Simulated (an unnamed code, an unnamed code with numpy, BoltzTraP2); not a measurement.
# Strain and the band edges of SnO, part 2 of 2

Aim: how do the band edges of SnO move and split under small strains? The cell was relaxed beforehand at this level; its volume lies 8.6 % under that of the starting entry.

unnamed code; DFT PBEsol, scalar-relativistic, plane waves, PAW.

So far. Step 5 (Strained cell: uniform, -0.5 %): The pressure is 0.37 GPa.

## (8) Strained cell: along y, +0.5 %

A stretch along y gives the potentials and stresses for that axis.

The cell differs from the one that the last finished run ended in (a 3.301 → 3.318 Å, b 5.716 → 5.744 Å).

input.yaml

```yaml
crystal:
  lattice:
    - [3.3180515496, 0.0, 0.0]
    - [0.0, 5.7443253026, 0.0]
    - [0.0, 0.0, 3.8748874468]
  atoms:
    - { symbol: Sn, position: [0.0, 0.2336433438, 0.5271000597] }
    - { symbol: Sn, position: [0.5, 0.7663566562, 0.0271000597] }
    - { symbol: O, position: [0.0, 0.8850126293, 0.7229009403] }
    - { symbol: O, position: [0.5, 0.1149873707, 0.2229009403] }
kpoints:
  mp_grid: { grid: [6, 4, 6] }
hamiltonian:
  xc: pbesol
scf:
  occupations: { method: gaussian, width: 0.01 }
  n_extra_bands: 7
output:
  forces: true
  stress: true
  eigenvalues: true
  eigenstates:
    kpoints: [[-0.388698816, 0.5, 0.0], [0.0, 0.5, -0.360723282], [0.0, 0.0, 0.0]]
  write_potential: true
  volumetric_format: npy
relax:
  adjacent_minimum: "off"
  f_tol: 0.002
  max_steps: 30
```

Started as:

```bash
dft run input.yaml --threads 2 --pin off --max-ram 5120MiB --backend cpu --events-out ev --progress --plain --runs-dir out
```

Numbers of over 12 decimals in the logs are rounded to 6 here.

What it wrote:

```text
[...]
Crystal: 4 atoms, lattice volume = 73.855 Å³
Basis set: ecut = 420 eV, 1449 PW (Γ), exchange–correlation on 48×80×54 points (8 copies of the dense FFT grid, shifted against one another)
Bands: 27, of which v1, the nominal top of the filled ones, is band 20 counted from 1 (19 counted from 0)
Symmetry: 4 space group operations
[...]
--- Relaxed structure (4 steps of the walk, 4 accepted, 0 SCFs on fresh bases) ---
  F+E_penalty+E_count = -13021.04440796 eV   max|allowed force component| = 1.114e-3 eV/Å
  atoms:
    - { symbol: Sn, position: [0.0, 0.232512, 0.527175] }
    - { symbol: Sn, position: [0.500000, 0.767488, 0.027175] }
    - { symbol: O, position: [0.0, 0.885477, 0.722826] }
    - { symbol: O, position: [0.500000, 0.114523, 0.222826] }
[key lines of the parts left out:]
SCF converged after 6 iterations
Free energy (F): -13021.044408 eV
Fermi energy:    9.015711 eV
P = ⅓ Tr σ = -0.0807 GPa (-0.807 kbar)
```

It took 12 s on 2 threads of Intel Xeon Platinum 8488C (Sapphire Rapids), shared host; peak memory 0.49 GiB.

From the run's Fermi level; bands 1 to 20 are filled. Levels at the listed points:

```
     k1   k2       k3  band 18 (eV)  band 19 (eV)  band 20 (eV)  band 21 (eV)  band 22 (eV)  band 23 (eV)
-0.3887  0.5        0         -3.33        -2.171        -1.382         0.497         2.546         4.662
      0  0.5  -0.3607        -3.775        -2.421        -1.841        0.7223          1.92         4.571
      0    0        0         -3.47        -2.984       -0.7538         2.439         2.567         5.529
```

## (9) Strained cell: along y, -0.5 %

The same strain reversed: the difference of the two runs gives the linear term.

The cell differs from the one that the last finished run ended in (b 5.744 → 5.687 Å).

input.yaml, as its differences from that of step 8:

```diff
@@ -3,3 +3,3 @@
     - [3.3180515496, 0.0, 0.0]
-    - [0.0, 5.7443253026, 0.0]
+    - [0.0, 5.6871678369, 0.0]
     - [0.0, 0.0, 3.8748874468]
```

What it wrote:

```text
[...]
Crystal: 4 atoms, lattice volume = 73.120 Å³
Basis set: ecut = 420 eV, 1429 PW (Γ), exchange–correlation on 48×80×54 points (8 copies of the dense FFT grid, shifted against one another)
Bands: 27, of which v1, the nominal top of the filled ones, is band 20 counted from 1 (19 counted from 0)
Symmetry: 4 space group operations
[...]
--- Relaxed structure (5 steps of the walk, 5 accepted, 0 SCFs on fresh bases) ---
  F+E_penalty+E_count = -13021.04435077 eV   max|allowed force component| = 1.734e-3 eV/Å
  atoms:
    - { symbol: Sn, position: [0.0, 0.234702, 0.527156] }
    - { symbol: Sn, position: [0.5, 0.765298, 0.027156] }
    - { symbol: O, position: [0.0, 0.884436, 0.722845] }
    - { symbol: O, position: [0.5, 0.115564, 0.222845] }
[key lines of the parts left out:]
SCF converged after 6 iterations
Free energy (F): -13021.044351 eV
Fermi energy:    9.139270 eV
P = ⅓ Tr σ = 0.0755 GPa (0.755 kbar)
```

Run time: 15 s. Hardware: 2 threads; peak memory 0.48 GiB.

From the run's Fermi level; bands 1 to 20 are filled. Levels at the listed points:

```
     k1   k2       k3  band 18 (eV)  band 19 (eV)  band 20 (eV)  band 21 (eV)  band 22 (eV)  band 23 (eV)
-0.3887  0.5        0        -3.326        -2.169         -1.35        0.4823         2.591          4.72
      0  0.5  -0.3607         -3.77        -2.409        -1.828         0.719          1.97          4.63
      0    0        0        -3.462        -2.979       -0.7188         2.506         2.551         5.561
```

## (10) Strained cell: along z, +0.5 %

A stretch along z gives the potentials and stresses for that axis.

The cell differs from the one that the last finished run ended in (b 5.687 → 5.716 Å, c 3.875 → 3.894 Å).

input.yaml, as its differences from that of step 9:

```diff
@@ -3,4 +3,4 @@
     - [3.3180515496, 0.0, 0.0]
-    - [0.0, 5.6871678369, 0.0]
-    - [0.0, 0.0, 3.8748874468]
+    - [0.0, 5.7157465697, 0.0]
+    - [0.0, 0.0, 3.8942618841]
   atoms:
```

What it wrote:

```text
[...]
Crystal: 4 atoms, lattice volume = 73.855 Å³
Basis set: ecut = 420 eV, 1449 PW (Γ), exchange–correlation on 48×80×54 points (8 copies of the dense FFT grid, shifted against one another)
Bands: 27, of which v1, the nominal top of the filled ones, is band 20 counted from 1 (19 counted from 0)
Symmetry: 4 space group operations
[...]
--- Relaxed structure (5 steps of the walk, 5 accepted, 0 SCFs on fresh bases) ---
  F+E_penalty+E_count = -13021.04451033 eV   max|allowed force component| = 5.282e-5 eV/Å
  atoms:
    - { symbol: Sn, position: [0.0, 0.233275, 0.526139] }
    - { symbol: Sn, position: [0.5, 0.766725, 0.026139] }
    - { symbol: O, position: [0.0, 0.885514, 0.723862] }
    - { symbol: O, position: [0.5, 0.114486, 0.223862] }
[key lines of the parts left out:]
SCF converged after 6 iterations
Free energy (F): -13021.044510 eV
Fermi energy:    9.014920 eV
P = ⅓ Tr σ = -0.0756 GPa (-0.756 kbar)
```

It took 15 s on 2 threads; peak memory 0.49 GiB; 29 s of CPU time.

From the run's Fermi level; bands 1 to 20 are filled. Levels at the listed points:

| k1 | k2 | k3 | band 18 (eV) | band 19 (eV) | band 20 (eV) | band 21 (eV) | band 22 (eV) | band 23 (eV) |
| --- | --- | --- | --- | --- | --- | --- | --- | --- |
| -0.3887 | 0.5 | 0 | -3.334 | -2.162 | -1.372 | 0.4904 | 2.554 | 4.696 |
| 0 | 0.5 | -0.3607 | -3.78 | -2.414 | -1.859 | 0.7261 | 1.92 | 4.61 |
| 0 | 0 | 0 | -3.471 | -2.979 | -0.7435 | 2.465 | 2.509 | 5.521 |

## (11) Strained cell: along z, -0.5 %

The same strain reversed: the difference of the two runs gives the linear term.

The cell differs from the one that the last finished run ended in (c 3.894 → 3.856 Å).

input.yaml, as its differences from that of step 10:

```diff
@@ -4,3 +4,3 @@
     - [0.0, 5.7157465697, 0.0]
-    - [0.0, 0.0, 3.8942618841]
+    - [0.0, 0.0, 3.8555130096]
   atoms:
```

What it wrote:

```text
[...]
Crystal: 4 atoms, lattice volume = 73.120 Å³
Basis set: ecut = 420 eV, 1425 PW (Γ), exchange–correlation on 48×80×54 points (8 copies of the dense FFT grid, shifted against one another)
Bands: 27, of which v1, the nominal top of the filled ones, is band 20 counted from 1 (19 counted from 0)
Symmetry: 4 space group operations
[...]
--- Relaxed structure (4 steps of the walk, 4 accepted, 0 SCFs on fresh bases) ---
  F+E_penalty+E_count = -13021.04453065 eV   max|allowed force component| = 1.486e-3 eV/Å
  atoms:
    - { symbol: Sn, position: [0.0, 0.233920, 0.528227] }
    - { symbol: Sn, position: [0.5, 0.766080, 0.028227] }
    - { symbol: O, position: [0.0, 0.884358, 0.721774] }
    - { symbol: O, position: [0.5, 0.115642, 0.221774] }
[key lines of the parts left out:]
SCF converged after 6 iterations
Free energy (F): -13021.044531 eV
Fermi energy:    9.141177 eV
P = ⅓ Tr σ = 0.0664 GPa (0.664 kbar)
```

The job ended after 12 s (2 threads; peak memory 0.48 GiB).

From the run's Fermi level; bands 1 to 20 are filled. Levels at the listed points:

```csv
k1,k2,k3,band 18 (eV),band 19 (eV),band 20 (eV),band 21 (eV),band 22 (eV),band 23 (eV)
-0.3887,0.5,0,-3.324,-2.179,-1.361,0.4876,2.581,4.683
0,0.5,-0.3607,-3.766,-2.417,-1.81,0.7134,1.968,4.588
0,0,0,-3.463,-2.985,-0.7304,2.478,2.61,5.59
```

## (12) Deformation potentials

Levels of different cells share no zero. Differences between bands need none; single edges are taken against the potential at the nuclei and a deep semicore band.

This step: DFT PBEsol, scalar-relativistic, plane waves, PAW (unnamed code with numpy post-processing).

Numbers from this step:

| Property | Result |
| --- | --- |
| modulus for uniform scaling (Voigt) | 24 GPa |
| conduction volume potential | 2.243 eV, from the deepest semicore band |
| valence volume potential | -0.332 eV, from the deepest semicore band |
| longitudinal constants | 104.5, 35, 15.6 GPa, along x, y and z of the run's Cartesian frame, ions relaxed |
| effective acoustic potentials | 2.45, 2.14 eV, electrons and holes, as the scattering model takes them: the volume part, with a shear part where a uniaxial potential or b and d were obtained; below cubic symmetry the r.m.s. over the strain directions that were run, each counted once |
| bulk modulus | 14.7 GPa |
| volume deformation potential of the gap | 2.575 eV, dE_gap/dlnV |
| pressure coefficient of the gap | -147 meV/GPa |

Central differences at +-0.005; hydro per unit volume strain; mean over a degenerate set; potential at the nuclei: smooth potential under a Gaussian of 0.2 Å, mean over atoms; neither reference gives absolute potentials. Deformation, by row:

```
strain        band          point  kx (Å⁻¹)  ky (Å⁻¹)  kz (Å⁻¹)  dE/d(strain), from the electrostatic potential at the nuclei (eV)  the same from the deepest semicore band (eV)  lowest branch less the mean (eV)  highest branch less the mean (eV)
 hydro  conduction  (0.39,-0.5,0)    -0.736     -0.55         0                                                              2.513                                         2.243                                 -                                  -
 hydro  conduction  (0,-0.5,0.36)         0     -0.55    -0.585                                                              0.491                                         0.222                                 -                                  -
 hydro     valence              Γ         0         0         0                                                             -0.062                                        -0.332                                 -                                  -
    xx  conduction  (0.39,-0.5,0)    -0.736     -0.55         0                                                              4.516                                         3.499                                 -                                  -
    xx  conduction  (0,-0.5,0.36)         0     -0.55    -0.585                                                             -1.377                                        -2.393                                 -                                  -
    xx     valence              Γ         0         0         0                                                              3.308                                         2.292                                 -                                  -
    yy  conduction  (0.39,-0.5,0)    -0.736     -0.55         0                                                              2.406                                         2.084                                 -                                  -
    yy  conduction  (0,-0.5,0.36)         0     -0.55    -0.585                                                              1.258                                         0.935                                 -                                  -
    yy     valence              Γ         0         0         0                                                             -2.563                                        -2.885                                 -                                  -
    zz  conduction  (0.39,-0.5,0)    -0.736     -0.55         0                                                              0.672                                         1.199                                 -                                  -
    zz  conduction  (0,-0.5,0.36)         0     -0.55    -0.585                                                               1.66                                         2.187                                 -                                  -
    zz     valence              Γ         0         0         0                                                              -0.92                                        -0.394                                 -                                  -
```

One per cent more volume, by uniform scaling, moves the gap of 1.23 eV by +26 meV.

## (13) Outcome

| Quantity | Value |
| --- | --- |
| modulus for uniform scaling (Voigt) | 24 GPa |
| conduction volume potential | 2.243 eV, from the deepest semicore band |
| valence volume potential | -0.332 eV, from the deepest semicore band |
| longitudinal constants | 104.5, 35, 15.6 GPa, along x, y and z of the run's Cartesian frame, ions relaxed |
| effective acoustic potentials | 2.45, 2.14 eV, electrons and holes, as the scattering model takes them: the volume part, with a shear part where a uniaxial potential or b and d were obtained; below cubic symmetry the r.m.s. over the strain directions that were run, each counted once |
| bulk modulus | 14.7 GPa |
| volume deformation potential of the gap | 2.575 eV, dE_gap/dlnV |
| pressure coefficient of the gap | -147 meV/GPa |

The gap changes by 2.58 eV per unit of uniform volume strain, and by -147 meV per GPa of hydrostatic pressure. Uniform shrinking of the cell narrows the gap. Pressure strains the axes unevenly, the soft one most, so the pressure coefficient follows from the strain along each axis and is not the volume potential over the bulk modulus. Differences between bands need no reference. Shifts of a single edge depend on the reference, and neither one used here is absolute. Spin–orbit coupling is left out, which can shift and split bands of the heavier elements. Heavy hole masses rest on level differences of a few meV, which the changing plane-wave count disturbs at this cutoff; they can be off by a quarter. Below cubic symmetry pressure strains the axes unequally, so the pressure coefficient is built from the potentials along the axes and differs from −a/B.

[Launcher and loader lines and one remark on files are left out of these logs.]

[Logs are printed without paths, hosts, clocks, repeated set-up lines and the standing remarks that a program may print on its own settings, such as how far it seeks lower states.]

[Hosts, paths, dates, database ids (printed as entryN), source tags and the programs' standing remarks are cut or masked in the printed files.]
